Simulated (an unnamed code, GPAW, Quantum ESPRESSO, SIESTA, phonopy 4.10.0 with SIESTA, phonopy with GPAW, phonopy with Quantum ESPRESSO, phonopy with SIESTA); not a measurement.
# Sn (Fd-3m): bases and programs for finite displacements, part 2 of 2

Aim: the phonons of Sn (Fd-3m) from the forces of several programs and bases.

Quantum ESPRESSO 7.5; DFT PBE, plane waves, GBRV ultrasoft pseudopotentials (first level; the others are named where they enter).

So far, highest frequency (cm⁻¹): step 5 (force constants by phonopy, Quantum ESPRESSO PBE (own cell)) 179; step 8 (from forces to phonons, GPAW PBE (own cell)) 173.

The database entry behind the starting cell differs from later determinations by our own check (about 0.3 % short, nanocrystals), so it need not match the best structure at ambient conditions.

## (11) Displaced cells, SIESTA PBE SZ (own cell)

The input, forces.py:

```python
import os
import numpy as np
from ase.io import read, write
from ase.units import Rydberg
from ase.calculators.siesta import Siesta
from ase.calculators.siesta.parameters import Species
from glob import glob

def calculator(label):
    return Siesta(label='siesta', directory=label, command='mpirun -n 8 siesta < PREFIX.fdf > PREFIX.out', xc='PBE', basis_set='SZ',
                  energy_shift=0.005 * Rydberg, mesh_cutoff=800 * Rydberg, spin='non-polarized', pseudo_path=os.path.abspath('pseudo'), symlink_pseudos=True,
                  species=[Species(symbol=e, basis_set='SZ', pseudopotential=e + '.psml') for e in ['Sn']],
                  fdf_arguments={'kgrid.MonkhorstPack': ['5 0 0 0.0', '0 5 0 0.0', '0 0 5 0.0'], 'SCF.DM.Tolerance': 1e-6, 'MaxSCFIterations': 200, 'SCF.MustConverge': True,
                                 'ElectronicTemperature': '0.1 eV', 'SCF.Mixer.Weight': 0.2, 'SCF.Mixer.History': 8, 'Diag.ParallelOverK': True,
                                 'Grid.CellSampling': ['0.5 0.5 0.0', '0.5 0.0 0.5', '0.0 0.5 0.5']})

forces = []
for name in sorted(glob('POSCAR-*')):
    atoms = read(name, format='vasp')
    atoms.calc = calculator(name.replace('POSCAR', 'disp'))
    forces.append(atoms.get_forces())
    print(name, 'energy', round(atoms.get_potential_energy(), 6), 'eV  largest force', round(float(abs(forces[-1]).max()), 5), 'eV/A', flush=True)
np.save('forces.npy', np.array(forces))
```

The input, POSCAR:

```
Sn
 1.0000000000000000
    -3.3821455999999985    0.0000000000000000    3.3821455999999968
     0.0000000000000000    3.3821455999999972    3.3821455999999976
    -3.3821455999999985    3.3821455999999959    0.0000000000000000
 Sn 
   2
Direct
  0.5000000000000000  0.5000000000000000  0.5000000000000000
  0.2500000000000000  0.2500000000000000  0.2500000000000000
```

The input, displace.py:

```python
import phonopy
from phonopy.interface.calculator import read_crystal_structure, write_supercells_with_displacements

cell, info = read_crystal_structure('POSCAR', interface_mode='vasp')
ph = phonopy.Phonopy(cell, supercell_matrix=[2, 2, 2], primitive_matrix='P')
ph.generate_displacements(distance=0.02)
write_supercells_with_displacements('vasp', ph.supercell, ph.supercells_with_displacements)
ph.save('phonopy_disp.yaml')
print(len(ph.supercells_with_displacements), 'displaced supercells of', len(ph.supercell), 'atoms')
```

On the command line:

```console
$ python displace.py
$ python forces.py
```

The largest force component is 0.11 eV/Å.

## (12) From forces to phonons, SIESTA PBE SZ (own cell)

The input, phonons.py:

```python
import numpy as np
import phonopy

ph = phonopy.load('phonopy_disp.yaml', produce_fc=False, is_nac=False)
f = np.load('forces.npy')
ph.forces = f - f.mean(axis=1, keepdims=True)
ph.produce_force_constants()
ph.symmetrize_force_constants()
ph.run_mesh([2, 2, 2], is_gamma_center=True)
for q, w, x in zip(ph.mesh.qpoints, ph.mesh.weights, ph.mesh.frequencies):
    print('q', np.round(q, 4), 'weight', w, 'THz', np.round(x, 3))
ph.run_mesh([15, 15, 15], is_gamma_center=True)
ph.run_thermal_properties(temperatures=[100, 300], cutoff_frequency=0.05)
for t, F, S, C in zip(*ph.thermal_properties.thermal_properties):
    print(f'T {t:.0f} K  F {F:.3f} kJ/mol  S {S:.3f} J/K/mol  Cv {C:.3f} J/K/mol')
```

On the command line:

```console
$ python phonons.py
```

Worked out from the results:

```
mean frequency                                                     : 120.2 cm⁻¹
Debye temperature (second moment)                                  : 252 K
logarithmic mean frequency                                         : 96.9 cm⁻¹
highest optical zone-centre mode (no LO-TO term)                   : 183.2 cm⁻¹
lowest optical zone-centre mode                                    : 183.2 cm⁻¹
lowest mode on the q mesh (acoustic ones at the zone centre apart) : 31.71 cm⁻¹
zero-point energy per atom                                         : 22.35 meV
heat capacity at 300 K                                             : 24.09 J/(mol atoms K)
vibrational entropy at 300 K                                       : 44.52 J/(mol atoms K)
```

No LO-TO term; unit eigenvectors of the mass-weighted matrix. Modes at Γ:

```csv
mode,frequency (cm⁻¹),symmetry
1,0.0,T1u
2,0.0,T1u
3,0.0,T1u
4,183.2,T2g
5,183.2,T2g
6,183.2,T2g
```

Frequencies (cm⁻¹) at each irreducible wavevector; negative means imaginary. Frequencies by wavevector:

```csv
q (fractions),star,mode 1,mode 2,mode 3,mode 4,mode 5,mode 6
0 0 0,1,0,0,0,183.2,183.2,183.2
-0.5 0 0,4,31.71,31.71,127.4,156.2,186.7,186.7
-0.5 -0.5 0,3,36.43,36.43,146.9,146.9,182.3,182.3
```

The highest mode goes from 179 cm⁻¹ in the first level to 187 cm⁻¹, in a cell 8.2 % larger.

## (13) Side by side: Quantum ESPRESSO PBE GBRV ultrasoft 40 (own cell) and SIESTA PBE SZ (own cell)

Modes are paired by rank here, not by symmetry.

Numbers from this step:

```
root-mean-square difference             : 4.74 cm⁻¹
largest difference                      : 8.18 cm⁻¹
root-mean-square difference on the path : 4.4 cm⁻¹
largest difference on the path          : 8.2 cm⁻¹
```

The 12 of 15 modes that differ most. Frequencies side by side:

```csv
q (reciprocal lattice),mode,Quantum ESPRESSO PBE GBRV ultrasoft 40 (own cell) (cm⁻¹),SIESTA PBE SZ (own cell) (cm⁻¹)
0 0 0,4,178.6,183.2
0 0 0,5,178.6,183.2
0 0 0,6,178.6,183.2
-0.5 0 0,4,152.3,156.2
-0.5 0 0,5,179.4,186.7
-0.5 0 0,6,179.4,186.7
-0.5 -0.5 0,1,34.15,36.43
-0.5 -0.5 0,2,34.15,36.43
-0.5 -0.5 0,3,145.4,146.9
-0.5 -0.5 0,4,145.4,146.9
-0.5 -0.5 0,5,174.1,182.3
-0.5 -0.5 0,6,174.1,182.3
```

Lines: Quantum ESPRESSO PBE GBRV ultrasoft 40 (own cell). The phonon branches at the labelled points (cm⁻¹):

```csv
point,branch 1,branch 2,branch 3,branch 4,branch 5,branch 6
Γ,0,0,0,179,179,179
halfway,23,23,83,175,177,177
X,34,34,145,145,174,174
halfway,34,47,142,144,175,175
U,34,64,132,143,176,178
K,34,64,132,143,176,178
halfway,26,41,82,170,179,179
Γ,0,0,0,179,179,179
halfway,21,21,74,173,179,179
L,31,31,126,152,179,179
halfway,35,58,123,149,178,179
W,56,56,136,136,177,177
halfway,46,46,141,141,176,176
X,34,34,145,145,174,174
```

The same for SIESTA PBE SZ (own cell):

```csv
point,branch 1,branch 2,branch 3,branch 4,branch 5,branch 6
Γ,0,0,0,183,183,183
X,36,36,147,147,182,182
U,36,64,136,147,184,184
K,36,64,136,147,184,184
Γ,0,0,0,183,183,183
L,32,32,127,156,187,187
W,56,56,140,140,184,184
X,36,36,147,147,182,182
```

Differences on the mesh leave out the acoustic modes at Γ and count each listed wavevector once.

The largest difference on the solved modes is 8.2 cm⁻¹, 4.6 % of the first level's highest frequency, between 174 and 182 cm⁻¹ as paired by rank.

## (14) All levels side by side

Results are set side by side.

No LO-TO term in any row. Ladder, by row:

```csv
level,volume (Å³/atom),highest (cm⁻¹),mean of the real modes (cm⁻¹),"deepest imaginary point, path included (cm⁻¹; 0: none)",zero-point energy (eV/cell),supercell
Quantum ESPRESSO PBE GBRV ultrasoft 40 (own cell),35.77,179.4,116.7,0,0.0434,2x2x2
GPAW PBE 600 (own cell),36.64,172.8,113.5,0,0.04223,2x2x2
SIESTA PBE SZ (own cell),38.69,186.7,120.2,0,0.0447,2x2x2
```

The highest mode spans 172.8 to 186.7 cm⁻¹ over the rows.

## (15) Outcome

```yaml
space_group_after_relaxation: Fd-3m
highest_optical_zone_centre_mode_no_lo_to_term_first_level: 178.6 cm⁻¹
lowest_mode_on_the_q_mesh_acoustic_ones_at_the_zone_centre_apart_first_level: 30.6 cm⁻¹
zero_point_energy_per_atom_first_level: 21.7 meV
heat_capacity_at_300_k_first_level: 24.1 J/(mol atoms K)
highest_frequency_quantum_espresso_pbe_gbrv_ultrasoft_40_own_cell: 179.4 cm⁻¹
highest_frequency_gpaw_pbe_600_own_cell: 172.8 cm⁻¹
highest_frequency_siesta_pbe_sz_own_cell: 186.7 cm⁻¹
```

**Reading.** Each in its own relaxed cell, SIESTA PBE SZ misses Quantum ESPRESSO PBE GBRV ultrasoft 40 by 2.6 %, and GPAW PBE 600, the farthest, misses it by 3.0 % of its highest frequency (root mean square). With Quantum ESPRESSO PBE, Sn is stable on the wavevectors solved, and its spectrum reaches 179 cm⁻¹. GPAW PBE 600 (own cell) and SIESTA PBE SZ (own cell) stand 5.4 % apart by the same measure. The cell of SIESTA PBE SZ differs by 8.2 % in volume, so its closeness in frequency holds a cancellation. Where modes are paired by rank, a crossing of modes can hide larger changes than these shares show. These are harmonic frequencies at zero temperature: anharmonic shifts and linewidths and thermal expansion are left out. In a metal the frequencies hang on the k mesh and the smearing, most of all near Kohn anomalies. The electrons are smeared by 0.1 eV in the forces, which acts like an electron temperature; in a metal or semimetal, modes can move by several per cent with it and with the k mesh.

[Host names and launcher messages were left out of these logs when they were recorded.]

[Logs are printed without paths, hosts, clocks, repeated set-up lines and the standing remarks that a program may print on its own settings, such as how far it seeks lower states.]

[Hosts, paths, dates, database ids (printed as entryN), source tags and the programs' standing remarks are cut or masked in the printed files.]
